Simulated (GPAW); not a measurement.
**Energy-loss spectra of GaSb3 at finite momentum**

Aim: the loss function of GaSb3 against energy and momentum transfer, as electron energy-loss or inelastic X-ray scattering sees it.

Main program and level: GPAW 26.7.0; DFT, LDA, plane-wave PAW (GPAW data sets), scalar-relativistic, RPA, finite momentum transfer.

This is a report of a sequence of runs, with most program output left out.

**1. The starting structure**

Symmetry: Fm-3m, No. 225, cubic system. The conventional cell has a = 7.461 Å, b = 7.461 Å, c = 7.461 Å, α = 90.00°, β = 90.00°, γ = 90.00°. Sb has 8 Sb at 3.23 Å nearest. Sb has 4 Sb at 3.23 Å and 4 Ga at 3.23 Å nearest. Ga has 8 Sb at 3.23 Å nearest. Farther neighbours are not listed.

As a file:

```cif
data_structure
_symmetry_space_group_name_H-M 'Fm-3m'
_symmetry_Int_Tables_number 225
_cell_length_a 7.4612
_cell_length_b 7.4612
_cell_length_c 7.4612
_cell_angle_alpha 90.000
_cell_angle_beta 90.000
_cell_angle_gamma 90.000
_cell_volume 415.36
loop_
_atom_site_label
_atom_site_type_symbol
_atom_site_symmetry_multiplicity
_atom_site_Wyckoff_symbol
_atom_site_fract_x
_atom_site_fract_y
_atom_site_fract_z
_atom_site_occupancy
Sb1 Sb 4 b 0.50000 0.00000 0.00000 1
Sb2 Sb 8 c 0.25000 0.25000 0.75000 1
Ga1 Ga 4 a 0.00000 0.00000 0.00000 1
```

**2. Ground state**

The self-consistent density comes first; it also tells whether there is a gap, which decides the occupations and the need for a Drude term.

This step: DFT, LDA, plane-wave PAW (GPAW data sets), scalar-relativistic, ground state (GPAW 26.7.0).

Input file gs.py:

```python
from ase import Atoms
from ase.dft.bandgap import bandgap
from gpaw import GPAW, PW, FermiDirac

atoms = Atoms(['Sb', 'Sb', 'Sb', 'Ga'],
              cell=[[0.00000000, 3.73059500, 3.73059500],
                    [3.73059500, 0.00000000, 3.73059500],
                    [3.73059500, 3.73059500, 0.00000000]],
              scaled_positions=[[0.50000000, 0.50000000, 0.50000000],
                                [0.75000000, 0.75000000, 0.75000000],
                                [0.25000000, 0.25000000, 0.25000000],
                                [0.00000000, 0.00000000, 0.00000000]],
              pbc=[True, True, True])
atoms.calc = GPAW(mode=PW(450), xc='LDA', kpts={'size': (5, 5, 5), 'gamma': True},
                  occupations=FermiDirac(0.05), maxiter=150, txt='gs.txt')
print('energy (eV)', atoms.get_potential_energy())
print('Fermi level (eV)', atoms.calc.get_fermi_level())
print('valence electrons', atoms.calc.get_number_of_electrons())
print('gap (eV)', bandgap(atoms.calc, output=None)[0])
print('direct gap (eV)', bandgap(atoms.calc, direct=True, output=None)[0])
atoms.calc.write('gs.gpw')
```

On the command line:

```sh
OMP_NUM_THREADS=1 python gs.py
```

Run time: 16 s. Hardware: 1 thread of Arm Neoverse V1, shared host; peak memory 0.17 GiB.

This step gave:

```
energy       : -18.04 eV
Fermi energy : 6.625 eV
electrons    : 48
```

There are states at the Fermi level within the smearing, so the occupations stay smeared.

**3. Bands for the response**

The response needs many more empty bands than the density does.

This step: DFT, LDA, plane-wave PAW (GPAW data sets), scalar-relativistic, bands at fixed density (GPAW 26.7.0).

Input file nscf.py:

```python
from ase.dft.bandgap import bandgap
from gpaw import GPAW, FermiDirac

calc = GPAW('gs.gpw').fixed_density(kpts={'size': (8, 8, 8), 'gamma': True}, nbands=79, convergence={'bands': 73},
                                    occupations=FermiDirac(0.05), txt='nscf.txt')
print('gap (eV)', bandgap(calc, output=None)[0])
print('direct gap (eV)', bandgap(calc, direct=True, output=None)[0])
print('top band over the Fermi level (eV)', min(calc.get_eigenvalues(kpt=k)[72] for k in range(len(calc.get_ibz_k_points()))) - calc.get_fermi_level())
calc.write('full.gpw', mode='all')
```

On the command line:

```sh
OMP_NUM_THREADS=1 python nscf.py
```

Run time: 4.7 min. Hardware: 1 thread; peak memory 0.27 GiB.

**4. Loss at finite momentum**

At finite momentum transfer the loss function −Im 1/ε shows plasmons and single-particle transitions.

This step: DFT, LDA, plane-wave PAW (GPAW data sets), scalar-relativistic, RPA, finite momentum transfer (GPAW 26.7.0).

Input file eels.py:

```python
import numpy as np
from gpaw.response.df import DielectricFunction

df = DielectricFunction('full.gpw', frequencies={'type': 'nonlinear', 'domega0': 0.03, 'omega2': 8},
                        ecut=80,
                        eta=0.2,
                        nbands=73,
                        txt='df.txt')
for i, q_c in enumerate([[0.0000000000, 0.1250000000, 0.0000000000], [0.0000000000, 0.2500000000, 0.0000000000], [0.0000000000, 0.3750000000, 0.0000000000], [0.0000000000, 0.5000000000, 0.0000000000]]):
    df.get_eels_spectrum(xc='RPA', q_c=np.array(q_c), filename=f'eels_{i}.csv')
```

On the command line:

```sh
OMP_NUM_THREADS=1 python eels.py
```

It took 4.7 min on 1 thread; peak memory 0.85 GiB.

Numbers from this step:

| Item | Value |
| --- | --- |
| centre of weight of the strongest loss peak in the window | 15.60 eV |

The loss function −Im 1/ε(q,E) has structure finer than the step of the table below, so its rows give means over 2 eV, whole bins alone (the curve runs from 0 to 23.0 eV). Peaks (eV: height): q = 0.18 Å⁻¹ 15.7: 4.34; q = 0.36 Å⁻¹ 16.0: 4.52; q = 0.55 Å⁻¹ 17.1: 4.22; q = 0.73 Å⁻¹ 17.5: 3.93.

The momentum lies along (0.58, -0.58, 0.58); shown as far as the bands summed reach, 23 eV; sum at mesh points, not converged in k. Table of loss function −Im 1/ε(q,E) by energy loss; means over each step:

```
energy loss (eV)  q = 0.18 Å⁻¹  q = 0.36 Å⁻¹  q = 0.55 Å⁻¹  q = 0.73 Å⁻¹
               2        0.0182        0.0274        0.0379        0.0457
               4        0.0456        0.0577        0.0757        0.0925
               6        0.0841        0.0854         0.119         0.158
               8         0.163         0.180         0.212         0.219
              10         0.444         0.406         0.333         0.334
              12         0.998         0.742         0.502         0.350
              14          2.40          1.81          1.15         0.654
              16          3.77          3.93          3.33          1.95
              18          1.50          1.85          2.63          3.45
              20         0.505         0.539         0.789          1.29
              22         0.217         0.264         0.304         0.436
```

**5. Summary of results**

```json
{
 "centre of weight of the strongest loss peak in the window (loss at finite momentum, q = 0.18 per Å)": "15.6 eV"
}
```

In words: At q = 0.18 Å⁻¹ the loss function has distinct maxima near 15.0 eV and 15.8 eV. Loss at finite momentum: the centre of weight of the main loss peak, taken over the points above half height, moves from 15.6 eV at q = 0.18 Å⁻¹ to 17.8 eV at 0.73 Å⁻¹. Heights and fine structure depend on the k-mesh and the broadening typed. Spin-orbit coupling is left out although heavy atoms are present. The window ends at 23 eV, and stronger loss can lie above it. 

[Machine, clock and banner lines and Python warnings are left out of the logs.]

[Logs are printed without paths, hosts, clocks, repeated set-up lines and the standing remarks that a program may print on its own settings, such as how far it seeks lower states.]

[Hosts, paths, dates, database ids (printed as entryN), source tags and the programs' standing remarks are cut or masked in the printed files.]
